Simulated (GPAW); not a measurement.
Consider NiSe (Sederholmite, P6_3/mmc).

```cif
data_structure
_symmetry_space_group_name_H-M 'P 1'
_symmetry_Int_Tables_number 1
_cell_length_a 3.6613
_cell_length_b 3.6613
_cell_length_c 5.3562
_cell_angle_alpha 90.000
_cell_angle_beta 90.000
_cell_angle_gamma 120.000
_cell_volume 62.18
loop_
_atom_site_label
_atom_site_type_symbol
_atom_site_fract_x
_atom_site_fract_y
_atom_site_fract_z
_atom_site_occupancy
Se1 Se 0.66667 0.33333 0.75000 1
Se2 Se 0.33333 0.66667 0.25000 1
Ni3 Ni 0.00000 0.00000 0.50000 1
Ni4 Ni 0.00000 0.00000 0.00000 1
```

Absorber: atom 1, with 6 Ni at 2.50 Å (distorted trigonal prismatic, site symmetry -6m2). Method: GPAW, LDA, excited-electron core hole (neutral cell), 12-atom cell with 6.3 Å between holes, 4×4×4 k points, dipole transitions, Gaussian full width 2.33 eV up to 4 eV, rising linearly to 3.5 eV at 25 eV.

Question: Where do the maxima of the Se K edge fall?

Main maxima up to 30 eV above the zero (height): 0.6 eV (1.06) and 8.4 eV (1.51). A K edge sees empty p states; the first features are Se p mixed into the empty d states of the Ni neighbours, and the broad ones above probably into the cations' higher empty bands. 

The Se K spectrum (energy from the lowest empty level; intensity scaled to a mean of 1 over the first 20 eV; polarised curves are means over the symmetry-equivalent atoms):

```
E (eV)  isotropic  ε ⊥ c  ε ∥ c
  -2.0       0.04   0.03   0.07
  -1.5       0.13   0.11   0.19
  -1.0       0.31   0.26   0.42
  -0.5       0.58   0.50   0.75
   0.0       0.87   0.78   1.06
   0.5       1.04   0.97   1.19
   1.0       1.02   0.99   1.08
   1.5       0.81   0.82   0.80
   2.0       0.58   0.61   0.52
   2.5       0.47   0.51   0.37
   3.0       0.51   0.58   0.36
   3.5       0.67   0.78   0.44
   4.0       0.85   1.00   0.54
   4.5       0.98   1.16   0.61
   5.0       1.03   1.23   0.64
   5.5       1.06   1.25   0.68
   6.0       1.12   1.29   0.76
   6.5       1.22   1.37   0.90
   7.0       1.33   1.47   1.06
   7.5       1.43   1.54   1.21
   8.0       1.50   1.57   1.34
   8.5       1.51   1.55   1.44
   9.0       1.50   1.49   1.53
   9.5       1.48   1.42   1.61
  10.0       1.46   1.35   1.67
  10.5       1.42   1.30   1.67
  11.0       1.36   1.24   1.59
  11.5       1.26   1.17   1.45
  12.0       1.16   1.09   1.30
  12.5       1.06   1.01   1.17
  13.0       0.98   0.92   1.09
  13.5       0.91   0.84   1.06
  14.0       0.86   0.76   1.06
  14.5       0.83   0.72   1.04
  15.0       0.80   0.71   0.99
  15.5       0.79   0.73   0.92
  16.0       0.79   0.76   0.84
  16.5       0.78   0.79   0.77
  17.0       0.77   0.80   0.72
  17.5       0.76   0.79   0.69
  18.0       0.74   0.78   0.68
  18.5       0.74   0.77   0.68
  19.0       0.74   0.77   0.69
  19.5       0.75   0.77   0.71
  20.0       0.76   0.78   0.73
  20.5       0.77   0.78   0.75
  21.0       0.77   0.78   0.77
  21.5       0.77   0.76   0.78
  22.0       0.76   0.75   0.78
  22.5       0.75   0.74   0.77
  23.0       0.75   0.74   0.77
  23.5       0.75   0.74   0.76
  24.0       0.75   0.75   0.75
  24.5       0.77   0.77   0.76
  25.0       0.79   0.80   0.78
  25.5       0.82   0.82   0.82
  26.0       0.85   0.84   0.85
  26.5       0.87   0.86   0.87
  27.0       0.88   0.88   0.89
  27.5       0.89   0.89   0.88
  28.0       0.89   0.90   0.86
  28.5       0.89   0.91   0.84
  29.0       0.89   0.92   0.82
  29.5       0.90   0.94   0.81
  30.0       0.91   0.96   0.82
  30.5       0.93   0.98   0.83
  31.0       0.95   1.01   0.84
  31.5       0.97   1.04   0.85
  32.0       0.99   1.06   0.85
```

The hole lies in one spin channel, while the script sums the empty states of both and takes the lower zero; where the two channels are split, this blurs and shifts the curve. The script folds with a Gaussian, whereas the core hole's own line is a Lorentzian, so the onset is too steep and the first peak too high. The unit cell's mesh shows no gap over 0.35 eV. That is right for a metallic compound; for a small-gap or correlated insulator it would be the fault of the functional or of the assumed magnetic order, and the hole would be screened too well. The starting moments shrank to 0.00 μB or less, so this is hardly a magnetic state. The holes are only 6.3 Å apart, so the shape is probably not converged with cell size; no larger cell was run here. The structure is a published determination, not relaxed.

Measured cost of the runs behind these results (GPAW, LDA, spin-polarised, NiSe, cutoff 430 eV), all on 4 MPI ranks of AMD EPYC 9R14 (Zen 4), shared host:

| run | atoms | k-mesh | spectrum's k-mesh | empty bands | core hole | wall time |
| --- | --- | --- | --- | --- | --- | --- |
| SCF | 4 | 8×8×5 | – | – | – | 16 s |
| core-level spectrum | 12 | 3×3×3 | 4×4×4 | 144 | XCH | 2.8 min |

[Banner, clock and machine lines of the logs are left out without a mark of their own.]

[Logs are printed without paths, hosts, clocks, repeated set-up lines and the standing remarks that a program may print on its own settings, such as how far it seeks lower states.]

[Hosts, paths, dates, database ids (printed as entryN), source tags and the programs' standing remarks are cut or masked in the printed files.]

[Lists of maxima count a maximum above −3 eV only where it reaches 4 % of the highest in the window and stands out from its surroundings by 2 % of it (1.5 % where it reaches 55 %); shoulders and weaker maxima are passed over, and of the rest the first, up to two pre-edge ones and the few strongest are named.]
